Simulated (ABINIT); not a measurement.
# Quasiparticle gap of SnS2 (Berndtite-2T) in ABINIT, part 2 of 3

Aim: the G0W0 gap of SnS2 (Berndtite-2T) on PBEsol, step by step.

ABINIT 10.8.3; PBEsol and many-body steps on it, plane waves. Known limits of the many-body steps: not at the basis limit; no spin-orbit coupling; coarse k mesh.

So far. Step 2 (Ground state): The gap is indirect, with the least direct gap 0.49 eV higher.

The database entry behind the starting cell differs from later determinations by our own check (c about 0.5 % short), so it need not match the best structure at ambient conditions.

### 3. Bands along the symmetry lines

Level of this step: DFT, PBEsol, plane waves, norm-conserving pseudopotentials (ABINIT).

Levels along a band path, at the cheap level, show where the edges lie and whether the meshes to come will hold them.

run.abi

```
acell 3*1.0 Angstrom
rprim 
  3.639000000016 -0.000000000004 0.000000000000
  -1.819500000005 3.151466444388 0.000000000000
  0.000000000000 0.000000000000 5.868000000000
ntypat 2
znucl 50 16
natom 3
typat 1 2 2
xred 
  0.000000000000 0.000000000000 0.000000000000
  0.333333333333 0.666666666667 0.250000000000
  0.666666666667 0.333333333333 0.750000000000
pp_dirpath "pseudos"
pseudos "Sn.upf, S.upf"
ecut 38
iscf -2
irdden 1
kptopt 0
nkpt 75
kpt 
  0.00000000 0.00000000 0.00000000
  0.06250000 0.00000000 0.00000000
  0.12500000 0.00000000 0.00000000
  0.18750000 0.00000000 0.00000000
  0.25000000 0.00000000 0.00000000
  0.31250000 0.00000000 0.00000000
  0.37500000 0.00000000 0.00000000
  0.43750000 0.00000000 0.00000000
  0.50000000 0.00000000 0.00000000
  0.47916667 0.04166667 0.00000000
  0.45833333 0.08333333 0.00000000
  0.43750000 0.12500000 0.00000000
  0.41666666 0.16666666 0.00000000
  0.39583333 0.20833333 0.00000000
  0.37500000 0.25000000 0.00000000
  0.35416666 0.29166666 0.00000000
  0.33333333 0.33333333 0.00000000
  0.29166666 0.29166666 0.00000000
  0.25000000 0.25000000 0.00000000
  0.20833333 0.20833333 0.00000000
  0.16666666 0.16666666 0.00000000
  0.12500000 0.12500000 0.00000000
  0.08333333 0.08333333 0.00000000
  0.04166667 0.04166667 0.00000000
  0.00000000 0.00000000 0.00000000
  0.00000000 0.00000000 0.06250000
  0.00000000 0.00000000 0.12500000
  0.00000000 0.00000000 0.18750000
  0.00000000 0.00000000 0.25000000
  0.00000000 0.00000000 0.31250000
  0.00000000 0.00000000 0.37500000
  0.00000000 0.00000000 0.43750000
  0.00000000 0.00000000 0.50000000
  0.06250000 0.00000000 0.50000000
  0.12500000 0.00000000 0.50000000
  0.18750000 0.00000000 0.50000000
  0.25000000 0.00000000 0.50000000
  0.31250000 0.00000000 0.50000000
  0.37500000 0.00000000 0.50000000
  0.43750000 0.00000000 0.50000000
  0.50000000 0.00000000 0.50000000
  0.47916667 0.04166667 0.50000000
  0.45833333 0.08333333 0.50000000
  0.43750000 0.12500000 0.50000000
  0.41666666 0.16666666 0.50000000
  0.39583333 0.20833333 0.50000000
  0.37500000 0.25000000 0.50000000
  0.35416666 0.29166666 0.50000000
  0.33333333 0.33333333 0.50000000
  0.29166666 0.29166666 0.50000000
  0.25000000 0.25000000 0.50000000
  0.20833333 0.20833333 0.50000000
  0.16666666 0.16666666 0.50000000
  0.12500000 0.12500000 0.50000000
  0.08333333 0.08333333 0.50000000
  0.04166667 0.04166667 0.50000000
  0.00000000 0.00000000 0.50000000
  0.50000000 0.00000000 0.50000000
  0.50000000 0.00000000 0.43750000
  0.50000000 0.00000000 0.37500000
  0.50000000 0.00000000 0.31250000
  0.50000000 0.00000000 0.25000000
  0.50000000 0.00000000 0.18750000
  0.50000000 0.00000000 0.12500000
  0.50000000 0.00000000 0.06250000
  0.50000000 0.00000000 0.00000000
  0.33333333 0.33333333 0.50000000
  0.33333333 0.33333333 0.43750000
  0.33333333 0.33333333 0.37500000
  0.33333333 0.33333333 0.31250000
  0.33333333 0.33333333 0.25000000
  0.33333333 0.33333333 0.18750000
  0.33333333 0.33333333 0.12500000
  0.33333333 0.33333333 0.06250000
  0.33333333 0.33333333 0.00000000
istwfk *1
nband 27
nbdbuf 5
tolwfr 1e-07
nstep 50
prtwf 0
prtvol 0
indata_prefix "in"
outdata_prefix "out"
tmpdata_prefix "tmp"
```

Run with:

```sh
$ OMP_NUM_THREADS=1 mpirun -n 4 abinit run.abi > log
```

Numbers of over 12 decimals in the logs are rounded to 6 here.

The log of the run:

```text
.Version 10.8.3 of ABINIT. v10.8.2 released Aug 2026.

 Symmetries : space group P-3 m 1 (#164); Bravais hP (primitive hexag.)
[... echo of the input left out ...]
== DATASET  1 ==================================================================
-   mpi_nproc: 4, omp_nthreads: 1 (-1 if OMP is not activated)

--- !DatasetInfo
iteration_state: {dtset: 1, }
dimensions: {natom: 3, nkpt: 75, mband: 27, nsppol: 1, nspinor: 1, nspden: 1, mpw: 5155, }
cutoff_energies: {ecut:  38.0, pawecutdg:  -1.0, }
electrons: {nelect:   3.40000000E+01, charge:   0.00000000E+00, occopt:   1.00000000E+00, tsmear:   1.00000000E-02, }

 Real(R)+Recip(G) space primitive vectors, cartesian coordinates (Bohr,Bohr^-1):
 R(1)=  6.8767134  0.0000000  0.0000000  G(1)=  0.1454183  0.0839573  0.0000000
 R(2)= -3.4383567  5.9554085  0.0000000  G(2)=  0.0000000  0.1679146  0.0000000
 R(3)=  0.0000000  0.0000000 11.0889129  G(3)=  0.0000000  0.0000000  0.0901802
 Unit cell volume ucvol=  4.5413131E+02 bohr^3
 Angles (23,13,12)=  9.00000000E+01  9.00000000E+01  1.20000000E+02 degrees

 getcut: wavevector=  0.0000  0.0000  0.0000  ngfft=  40  40  64
         ecut(hartree)=     38.000   => boxcut(ratio)=   2.07986

--- Pseudopotential description ------------------------------------------------
- Sn Generated using ONCVPSP code by D. R. Hamann
- 50.00000  22.00000  180301                  znucl, zion, pspdat
12 -116133 2 -1 1628                          pspcod,pspxc,lmax,lloc,mmax
     nproj     2     2     2
  pspatm : epsatm=   27.40034533
         --- l  ekb(1:nproj) -->
             0    9.713037   -0.634809
             1    4.010174   -0.276233
             2   -2.400688   -0.611864
 pspatm: atomic psp has been read  and splines computed

- S Generated using ONCVPSP code by D. R. Hamann
- 16.00000   6.00000  180301                  znucl, zion, pspdat
12 -116133 2 -1 1146                          pspcod,pspxc,lmax,lloc,mmax
     nproj     2     2     2
  pspatm : epsatm=    8.71840686
         --- l  ekb(1:nproj) -->
[...]
pspatm: atomic psp has been read  and splines computed

--------------------------------------------------------------------------------

================================================================================
 prteigrs : about to open file out_EIG
 Non-SCF case, kpt    1 (  0.00000  0.00000  0.00000), residuals and eigenvalues=
  4.61E-08  1.71E-08  2.58E-08  1.36E-08  4.44E-08  5.20E-08  1.34E-08  2.20E-08
  6.83E-08  5.65E-08  8.91E-08  3.11E-08  4.19E-08  6.31E-08  3.52E-08  7.48E-08
  6.41E-08  8.32E-08  3.79E-08  5.11E-08  7.61E-08  5.08E-08  2.72E-08  1.15E-06
[...]
-4.5558E+00 -2.9322E+00 -2.9322E+00 -2.9320E+00 -5.9191E-01 -5.9191E-01
 -5.9014E-01 -5.8910E-01 -5.8910E-01 -3.3419E-01 -2.5602E-01 -3.3605E-02
  1.5271E-01  1.5271E-01  1.6299E-01  1.6299E-01  1.7728E-01  2.4561E-01
[...]
Non-SCF case, kpt    2 (  0.06250  0.00000  0.00000), residuals and eigenvalues=
[...]
Non-SCF case, kpt    3 (  0.12500  0.00000  0.00000), residuals and eigenvalues=
[...]
Non-SCF case, kpt   74 (  0.33333  0.33333  0.06250), residuals and eigenvalues=
[...]
Non-SCF case, kpt   75 (  0.33333  0.33333  0.00000), residuals and eigenvalues=
[...]
4.3000E-02  4.3000E-02  5.6014E-02  1.2330E-01  1.2330E-01  2.4893E-01
  4.3134E-01  4.3134E-01  4.5954E-01  4.6090E-01  5.0041E-01  5.0041E-01
[...]
--- !ResultsGS
iteration_state: {dtset: 1, }
comment   : Summary of ground state results
lattice_vectors:
- [  6.8767134,  -0.0000000,   0.0000000, ]
- [ -3.4383567,   5.9554085,   0.0000000, ]
- [  0.0000000,   0.0000000,  11.0889129, ]
lattice_lengths: [   6.87671,    6.87671,   11.08891, ]
lattice_angles: [ 90.000,  90.000, 120.000, ] # degrees, (23, 13, 12)
lattice_volume:   4.5413131E+02
convergence: {deltae:  0.000E+00, res2:  0.000E+00, residm:  9.991E-08, diffor:  0.000E+00, }
etotal    :  -2.43499498E+02
entropy   :   0.00000000E+00
fermie    :   1.77283195E-01
cartesian_stress_tensor: null
pressure_GPa: null
xred      :
- [  0.0000E+00,   0.0000E+00,   0.0000E+00, Sn]
- [  3.3333E-01,   6.6667E-01,   2.5000E-01,  S]
- [  6.6667E-01,   3.3333E-01,   7.5000E-01,  S]
cartesian_forces: null
force_length_stats: {min: null, max: null, mean: null, }

 Integrated electronic density in atomic spheres:
 ------------------------------------------------
 Atom  Sphere_radius  Integrated_density
[...]
================================================================================

 ----iterations are completed or convergence reached----

 Mean square residual over all n,k,spin=   45.271E-09; max=  99.911E-09
 reduced coordinates (array xred) for    3 atoms
[...]
cartesian coordinates (angstrom) at end:
    1      0.000000     0.000000     0.000000
    2      2e-12     2.100978     1.467000
    3      1.819500     1.050489     4.401000
 length scales=  1.889726125908  1.889726125908  1.889726125908 bohr
              =  1.000000000000  1.000000000000  1.000000000000 angstroms
 prteigrs : about to open file out_EIG
 Eigenvalues (hartree) for nkpt=  75  k points:
 kpt#   1, nband= 27, wtk=  1.00000, kpt=  0.0000  0.0000  0.0000 (reduced coord)
[...]
kpt#   2, nband= 27, wtk=  1.00000, kpt=  0.0625  0.0000  0.0000 (reduced coord)
[...]
kpt#   3, nband= 27, wtk=  1.00000, kpt=  0.1250  0.0000  0.0000 (reduced coord)
[...]
kpt#  74, nband= 27, wtk=  1.00000, kpt=  0.3333  0.3333  0.0625 (reduced coord)
[...]
0.63189    0.63558    0.66245
 kpt#  75, nband= 27, wtk=  1.00000, kpt=  0.3333  0.3333  0.0000 (reduced coord)
[...]
-0.58811   -0.24005   -0.24005   -0.09147    0.04300    0.04300    0.05601    0.12330
   0.12330    0.24893    0.43134    0.43134    0.45954    0.46090    0.50041    0.50041
   0.63251    0.63286    0.65016

== END DATASET(S) ==============================================================
================================================================================

 -outvars: echo values of variables after computation  --------
            nband          27
             nkpt          75
          spgroup         164
 [... the other variables as echoed above ...]

 Calculation completed.
```

The job ended after 37 s (4 MPI ranks of Arm Neoverse V1, shared host; peak memory 0.42 GiB; 2.5 min of CPU time).

This step gave:

```
gap                        : 1.322 eV
k of the valence top       : 0.0417, 0.0417, 0
k of the conduction bottom : 0.5, 0, 0.3125
least direct gap           : 1.859 eV
```

The gap is 1.322 eV, −0.044 eV from the run before at this level.

Electronic bands along the path, in eV, zero at the top of the highest filled band:

| point | band 14 | band 15 | band 16 | band 17 | band 18 | band 19 | band 20 | band 21 |
| --- | --- | --- | --- | --- | --- | --- | --- | --- |
| Γ | -0.68 | -0.40 | -0.40 | -0.01 | 1.85 | 3.50 | 5.33 | 5.33 |
| halfway | -2.25 | -1.93 | -0.21 | -0.17 | 2.53 | 4.57 | 6.08 | 6.20 |
| M | -2.82 | -2.63 | -1.10 | -0.32 | 1.63 | 4.33 | 5.76 | 6.03 |
| halfway | -3.28 | -2.78 | -1.24 | -1.15 | 2.03 | 5.70 | 5.92 | 6.67 |
| K | -3.66 | -3.31 | -1.48 | -1.48 | 1.94 | 6.91 | 6.91 | 7.67 |
| halfway | -3.39 | -1.34 | -1.22 | -0.17 | 2.73 | 5.61 | 5.66 | 6.36 |
| Γ | -0.68 | -0.40 | -0.40 | -0.01 | 1.85 | 3.50 | 5.33 | 5.33 |
| halfway | -0.73 | -0.73 | -0.32 | -0.32 | 2.57 | 3.54 | 5.19 | 5.19 |
| A | -0.77 | -0.77 | -0.26 | -0.26 | 3.05 | 3.58 | 5.06 | 5.06 |
| halfway | -1.78 | -1.67 | -1.37 | -0.43 | 2.27 | 5.02 | 6.17 | 6.33 |
| L | -2.46 | -1.87 | -0.78 | -0.68 | 1.40 | 4.55 | 5.40 | 6.22 |
| halfway | -3.54 | -2.66 | -0.60 | -0.42 | 2.30 | 5.07 | 5.81 | 6.18 |
| H | -4.19 | -3.70 | -0.38 | -0.38 | 3.02 | 5.24 | 5.24 | 6.99 |
| halfway | -2.69 | -1.81 | -0.90 | -0.80 | 2.71 | 5.24 | 6.25 | 6.33 |
| A | -0.77 | -0.77 | -0.26 | -0.26 | 3.05 | 3.58 | 5.06 | 5.06 |
| jump to L | -2.46 | -1.87 | -0.78 | -0.68 | 1.40 | 4.55 | 5.40 | 6.22 |
| halfway | -2.55 | -2.43 | -0.76 | -0.50 | 1.36 | 4.42 | 6.10 | 6.42 |
| M | -2.82 | -2.63 | -1.10 | -0.32 | 1.63 | 4.33 | 5.76 | 6.03 |
| jump to H | -4.19 | -3.70 | -0.38 | -0.38 | 3.02 | 5.24 | 5.24 | 6.99 |
| halfway | -3.96 | -3.51 | -0.92 | -0.92 | 2.45 | 6.00 | 6.00 | 7.34 |
| K | -3.66 | -3.31 | -1.48 | -1.48 | 1.94 | 6.91 | 6.91 | 7.67 |

### 4. Empty states on the mesh, 3×3×2 mesh, 157 bands

The sums over transitions need many empty states on a uniform mesh; this step solves for them.

run.abi

```
acell 3*1.0 Angstrom
rprim 
  3.639000000016 -0.000000000004 0.000000000000
  -1.819500000005 3.151466444388 0.000000000000
  0.000000000000 0.000000000000 5.868000000000
ntypat 2
znucl 50 16
natom 3
typat 1 2 2
xred 
  0.000000000000 0.000000000000 0.000000000000
  0.333333333333 0.666666666667 0.250000000000
  0.666666666667 0.333333333333 0.750000000000
pp_dirpath "pseudos"
pseudos "Sn.upf, S.upf"
ecut 38
ngkpt 3 3 2
nshiftk 1
shiftk 0 0 0
kptopt 1
chksymbreak 0
iscf -2
irdden 1
istwfk *1
nband 157
nbdbuf 14
tolwfr 1e-09
nstep 60
prtvol 0
indata_prefix "in"
outdata_prefix "out"
tmpdata_prefix "tmp"
```

The log of the run:

```text
.Version 10.8.3 of ABINIT. v10.8.2 released Aug 2026.

 Symmetries : space group P-3 m 1 (#164); Bravais hP (primitive hexag.)
[... echo of the input left out ...]
== DATASET  1 ==================================================================
-   mpi_nproc: 4, omp_nthreads: 1 (-1 if OMP is not activated)

--- !DatasetInfo
iteration_state: {dtset: 1, }
dimensions: {natom: 3, nkpt: 6, mband: 157, nsppol: 1, nspinor: 1, nspden: 1, mpw: 5155, }
cutoff_energies: {ecut:  38.0, pawecutdg:  -1.0, }
electrons: {nelect:   3.40000000E+01, charge:   0.00000000E+00, occopt:   1.00000000E+00, tsmear:   1.00000000E-02, }

 Real(R)+Recip(G) space primitive vectors, cartesian coordinates (Bohr,Bohr^-1):
 R(1)=  6.8767134  0.0000000  0.0000000  G(1)=  0.1454183  0.0839573  0.0000000
 R(2)= -3.4383567  5.9554085  0.0000000  G(2)=  0.0000000  0.1679146  0.0000000
 R(3)=  0.0000000  0.0000000 11.0889129  G(3)=  0.0000000  0.0000000  0.0901802
 Unit cell volume ucvol=  4.5413131E+02 bohr^3
 Angles (23,13,12)=  9.00000000E+01  9.00000000E+01  1.20000000E+02 degrees

 getcut: wavevector=  0.0000  0.0000  0.0000  ngfft=  40  40  64
         ecut(hartree)=     38.000   => boxcut(ratio)=   2.07986

--- Pseudopotential description ------------------------------------------------
- Sn Generated using ONCVPSP code by D. R. Hamann
- 50.00000  22.00000  180301                  znucl, zion, pspdat
12 -116133 2 -1 1628                          pspcod,pspxc,lmax,lloc,mmax
     nproj     2     2     2
  pspatm : epsatm=   27.40034533
         --- l  ekb(1:nproj) -->
             0    9.713037   -0.634809
             1    4.010174   -0.276233
             2   -2.400688   -0.611864
 pspatm: atomic psp has been read  and splines computed

- S Generated using ONCVPSP code by D. R. Hamann
- 16.00000   6.00000  180301                  znucl, zion, pspdat
12 -116133 2 -1 1146                          pspcod,pspxc,lmax,lloc,mmax
     nproj     2     2     2
  pspatm : epsatm=    8.71840686
         --- l  ekb(1:nproj) -->
[...]
pspatm: atomic psp has been read  and splines computed

--------------------------------------------------------------------------------

================================================================================
 prteigrs : about to open file out_EIG
 Non-SCF case, kpt    1 (  0.00000  0.00000  0.00000), residuals and eigenvalues=
  5.24E-10  2.41E-10  1.53E-10  9.02E-10  8.10E-11  8.67E-10  6.40E-11  9.83E-11
  8.43E-10  7.45E-10  3.08E-11  3.47E-11  4.25E-11  6.02E-11  7.41E-11  8.73E-10
  3.76E-11  4.60E-11  6.05E-11  6.57E-11  8.69E-10  6.42E-11  5.88E-11  7.31E-10
[...]
7.74E-07  1.49E-05  5.94E-05  2.38E-05  6.74E-04
 -4.5558E+00 -2.9322E+00 -2.9322E+00 -2.9320E+00 -5.9191E-01 -5.9191E-01
 -5.9014E-01 -5.8910E-01 -5.8910E-01 -3.3419E-01 -2.5602E-01 -3.3605E-02
  1.5271E-01  1.5271E-01  1.6299E-01  1.6299E-01  1.7728E-01  2.4561E-01
[...]
3.0957E+00  3.1133E+00  3.1133E+00  3.1222E+00  3.1246E+00  3.1778E+00
  3.1778E+00  3.2567E+00  3.2921E+00  3.2921E+00  3.3670E+00  3.3947E+00
  3.3969E+00
 prteigrs : prtvol=0 or 1, do not print more k-points.

--- !ResultsGS
iteration_state: {dtset: 1, }
comment   : Summary of ground state results
lattice_vectors:
- [  6.8767134,  -0.0000000,   0.0000000, ]
- [ -3.4383567,   5.9554085,   0.0000000, ]
- [  0.0000000,   0.0000000,  11.0889129, ]
lattice_lengths: [   6.87671,    6.87671,   11.08891, ]
lattice_angles: [ 90.000,  90.000, 120.000, ] # degrees, (23, 13, 12)
lattice_volume:   4.5413131E+02
convergence: {deltae:  0.000E+00, res2:  0.000E+00, residm:  9.951E-10, diffor:  0.000E+00, }
etotal    :  -2.43499498E+02
entropy   :   0.00000000E+00
fermie    :   1.77283195E-01
cartesian_stress_tensor: null
pressure_GPa: null
xred      :
- [  0.0000E+00,   0.0000E+00,   0.0000E+00, Sn]
- [  3.3333E-01,   6.6667E-01,   2.5000E-01,  S]
- [  6.6667E-01,   3.3333E-01,   7.5000E-01,  S]
cartesian_forces: null
force_length_stats: {min: null, max: null, mean: null, }

 Integrated electronic density in atomic spheres:
 ------------------------------------------------
 Atom  Sphere_radius  Integrated_density
[...]
================================================================================

 ----iterations are completed or convergence reached----

 Mean square residual over all n,k,spin=   33.401E-11; max=  99.510E-11
 reduced coordinates (array xred) for    3 atoms
[...]
0.333333333333      0.666666666667      0.250000000000
       0.666666666667      0.333333333333      0.750000000000

 cartesian coordinates (angstrom) at end:
    1      0.000000     0.000000     0.000000
    2      2e-12     2.100978     1.467000
    3      1.819500     1.050489     4.401000
 length scales=  1.889726125908  1.889726125908  1.889726125908 bohr
              =  1.000000000000  1.000000000000  1.000000000000 angstroms
 prteigrs : about to open file out_EIG
 Eigenvalues (hartree) for nkpt=   6  k points:
 kpt#   1, nband=157, wtk=  0.05556, kpt=  0.0000  0.0000  0.0000 (reduced coord)
[...]
2.97009    2.97009    2.97822    2.97822    3.07803    3.07803    3.08567    3.09569
   3.09569    3.11333    3.11333    3.12223    3.12465    3.17783    3.17783    3.25666
   3.29208    3.29209    3.36704    3.39467    3.39693
 prteigrs : prtvol=0 or 1, do not print more k-points.

== END DATASET(S) ==============================================================
================================================================================

 -outvars: echo values of variables after computation  --------
            nband         157
             nkpt           6
          spgroup         164
 [... the other variables as echoed above ...]

 Calculation completed.
```

Elapsed: 54 s, on 4 MPI ranks; peak memory 0.36 GiB; 3.6 min of CPU time.

This step gave:

```yaml
gap: 1.819 eV
k_of_the_valence_top: 0, 0, 0
k_of_the_conduction_bottom: 0.3333, 0, 0.5
least_direct_gap: 1.859 eV
k_points_computed: 6
lowest_point_of_the_top_converged_band_above_the_valence_top: 78.8910 eV
```

On this mesh the gap is 1.819 eV. The earlier step found 1.366 eV, so this mesh misses an edge.

[end of part 2 of 3]

[Paths, hosts, dates, memory and timing lines, banners, echoed tables and standing remarks are left out of the program output.]

[Logs are printed without paths, hosts, clocks, repeated set-up lines and the standing remarks that a program may print on its own settings, such as how far it seeks lower states.]

[Runs of the session that timed out or met a known fault of the program may be left out.]

[Hosts, paths, dates, database ids (printed as entryN), source tags and the programs' standing remarks are cut or masked in the printed files.]

[G0W0 gaps are taken among the corrected bands and points alone; a level outside them can change the order at an edge.]

[Where the unnamed code stands beside ABINIT at settings called matched, ABINIT's density can come from a denser mesh and the files from another edition; pairs whose starting gaps differed by over 0.03 eV were left out, so agreement reads better than it is.]
